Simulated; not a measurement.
# CsSn2Br5 (I4/mcm): a many-body input that goes wrong, and its mend

What is wrong with this input for CsSn2Br5 (I4/mcm)?

Main program and level: unnamed code; G0W0 on LDA, plane waves, PAW.

### Step 1. The structure

It takes space group I4/mcm (No. 140, tetragonal). The conventional cell has a = 8.483 Å, b = 8.483 Å, c = 15.280 Å, α = 90.00°, β = 90.00°, γ = 90.00°. Nearest to Cs lie 10 Br at 3.69 to 3.82 Å. Nearest to Sn lie 4 Br at 2.74 to 3.11 Å. Nearest to Br lie 4 Sn at 3.11 Å and 2 Cs at 3.82 Å. Br has 3 Sn at 2.74 to 3.50 Å and 2 Cs at 3.69 Å nearest. Farther neighbours and most contacts between anions are not listed.

The cell and positions come from the Crystallography Open Database and are kept as given unless a step says otherwise. Spin-orbit coupling is left out unless a step names it. The default PAW set here is soft_2. Its files were made with PBE.

### Step 2. First try

File input.yaml:

```yaml
crystal:
  lattice:
    - [-4.2415, 4.2415, 7.64]
    - [4.2415, -4.2415, 7.64]
    - [4.2415, 4.2415, -7.64]
  atoms:
    - { symbol: Cs, position: [0.75, 0.75, 0.0] }
    - { symbol: Cs, position: [0.25, 0.25, 0.0] }
    - { symbol: Sn, position: [0.8191, 0.3191, 0.1382] }
    - { symbol: Sn, position: [0.3191, 0.1809, 0.5] }
    - { symbol: Sn, position: [0.1809, 0.6809, 0.8618] }
    - { symbol: Sn, position: [0.6809, 0.8191, 0.5] }
    - { symbol: Br, position: [0.5, 0.5, 0.0] }
    - { symbol: Br, position: [0.0, 0.0, 0.0] }
    - { symbol: Br, position: [0.7886, 0.2886, 0.8204] }
    - { symbol: Br, position: [0.2886, 0.4682, 0.5] }
    - { symbol: Br, position: [0.4682, 0.9682, 0.1796] }
    - { symbol: Br, position: [0.9682, 0.7886, 0.5] }
    - { symbol: Br, position: [0.7114, 0.5318, 0.5] }
    - { symbol: Br, position: [0.2114, 0.7114, 0.1796] }
    - { symbol: Br, position: [0.0318, 0.2114, 0.5] }
    - { symbol: Br, position: [0.5318, 0.0318, 0.8204] }
kpoints:
  mp_grid: { grid: [2, 2, 2] }
hamiltonian:
  xc: lda
scf:
  occupations: { method: fixed }
gw:
  n_empty_bands: 580
  ecut_chi: 60
  qp_bands: [v4, c4]
  qp_kpoints: band_edges
  screening: { model: contour_deformation }
magnetization:
  spin_polarized: true
```

Command:

```bash
dft run input.yaml --threads 3 --pin off --max-ram 92160MiB --backend cuda --events-out ev --progress --plain --runs-dir out --devices 1 --max-vram 13GiB  # rebuilt from the run's record
```

Numbers of over 12 decimals in the logs are rounded to 6 here.

The log of the run:

```text
Error: gw: with magnetization.spin_polarized: true — the χ₀/Σ pipeline is wired for the unpolarised channel only — the per-channel sum is not implemented; use an unpolarised deck
```

Elapsed: 0.07 s, on 3 threads of AMD EPYC 7R13 (Zen 3), shared host; peak memory 0.044 GiB.

**What went wrong?**

The program refused the input before any cycle.

The program's message: “Error: gw: with magnetization.spin_polarized: true — the χ₀/Σ pipeline is wired for the unpolarised channel only — the per-channel sum is not implemented; use an unpolarised deck”

The fault: spin polarisation. The physics allows it, but this program's G0W0 serves unpolarised insulators alone.

### Step 3. A better input

G0W0 replaces the xc potential by the self-energy, built once from these orbitals. Only a window of levels is corrected, while the sums run over the empty bands that the input names.

input.yaml: that of step 2 with these lines changed.

```diff
@@ -29,4 +29,4 @@
 gw:
-  n_empty_bands: 580
-  ecut_chi: 60
+  n_empty_bands: 495
+  ecut_chi: 54
   qp_bands: [v4, c4]
@@ -34,3 +34 @@
   screening: { model: contour_deformation }
-magnetization:
-  spin_polarized: true
```

The log of the run:

```text
GPUs: using 1 of 1 available (devices: 1).
[...]
concurrent solve slots: 2 of 3 are kept, ahead of what memory takes: no pass of the eigensolver takes more rounds on 2
device memory: the entry about to start is reckoned to put 4.1 GiB on a device that reports 45.1 GiB free (of which the cap on the GPU budget leaves the run 13.0 GiB)
GPU FFT provider: cuFFT
GPU libraries: cuBLAS 13.8.2, cuFFT 12.4.0, cuSOLVER 12.3.4
Crystal: 16 atoms, lattice volume = 549.784 Å³
Basis set: ecut = 420 eV, 10805 PW (Γ)
Bands: 88, of which v1, the nominal top of the filled ones, is band 72 counted from 1 (71 counted from 0)
Symmetry: 16 space group operations
[...]
k-points: 4 of 8
[...]
GPU buffer pool allocated for 373248 grid points (all kernels)
GPU transforms: local potential and band sums: pruned to the plane-wave sphere, on 72×72×72
[...]
0    69      2.6340   -19.5188     2.9856   -16.0237  0.7509     2.1187     2.1245  root
     0    70      2.7201   -17.8190     2.0785   -15.3961  0.7581     2.3734     2.3758  root
     0    71      3.0024   -17.8918     1.8293   -15.7891  0.7660     2.7277     2.7290  root
     0    72      3.0024   -17.8918     1.8293   -15.7891  0.7660     2.7277     2.7290  root
     0    73      5.5336    -7.4682    -3.3811   -11.7923  0.7898     6.4910     6.4766  root
     0    74      6.1715    -9.4290    -3.1982   -13.6192  0.7837     7.1801     7.1634  root
     0    75      6.6748    -7.8212    -3.4249   -12.2172  0.7898     7.6627     7.6458  root
     0    76      6.8147    -7.9826    -3.3694   -12.3448  0.7889     7.8248     7.8074  root
[...]
3    73      5.5205    -7.4248    -3.3771   -11.7419  0.7901     6.4747     6.4605  root
     3    74      5.9568    -8.6249    -3.2519   -12.8437  0.7882     6.9389     6.9236  root
     3    75      6.2021    -7.1386    -3.3567   -11.4114  0.7983     7.1316     7.1180  root
     3    76      6.8454    -8.7846    -3.2074   -12.9785  0.7906     7.8485     7.8318  root
[key lines of the parts left out:]
SCF converged after 7 iterations
Free energy (F): -61482.872732 eV
Fermi energy:    3.229121 eV
```

Elapsed: 17 s, on 1 × NVIDIA H100 80GB HBM3 (shared by 6 runs) with 3 threads; peak memory 2.1 GiB.

Numbers from this step:

| Property | Result |
| --- | --- |
| bands summed | 567 |
| RPA ε∞ on this mesh (eigenvalues) | 3.640, 5.164, 5.164 |
| plane waves in the screening matrix | 493 |
| q-points in the mesh | 8 |
| G0W0 gap on the mesh | 3.488 eV |
| k of the valence top | 0, 0, -0.5 |
| k of the conduction bottom | -0.5, -0.5, -0.5 |
| starting gap on the mesh | 2.291 eV |
| Z at the valence top | 0.7662 |
| Z at the conduction bottom | 0.7901 |
| least direct G0W0 gap on the computed points | 3.681 eV |

The gap on the mesh goes from 2.29 eV to 3.49 eV, a correction of +1.20 eV, though a band edge has moved to another state.

### Step 4. What came out

- first try: refused after 0.07 s
- better run: G0W0 gap on the mesh 3.49 eV (2×2×2 mesh, 495 empty bands, screening to 54 eV)

The second run differs in: empty bands, screening cutoff (eV) and spin polarised. Bands and cutoff are finite, so the gap is not at the basis limit. The miss can reach some tenths of an eV and take either sign; the mesh is an error of its own. The many-body steps are scalar-relativistic: spin-orbit coupling is not in them.

[Paths, hosts, dates, memory and timing lines, banners, echoed tables and standing remarks are left out of the program output.]

[Logs are printed without paths, hosts, clocks, repeated set-up lines and the standing remarks that a program may print on its own settings, such as how far it seeks lower states.]

[Runs of the session that timed out or met a known fault of the program may be left out.]

[Cells called generated may have been cut or substituted from an entry of the Crystallography Open Database or the Materials Project.]

[Hosts, paths, dates, database ids (printed as entryN), source tags and the programs' standing remarks are cut or masked in the printed files.]
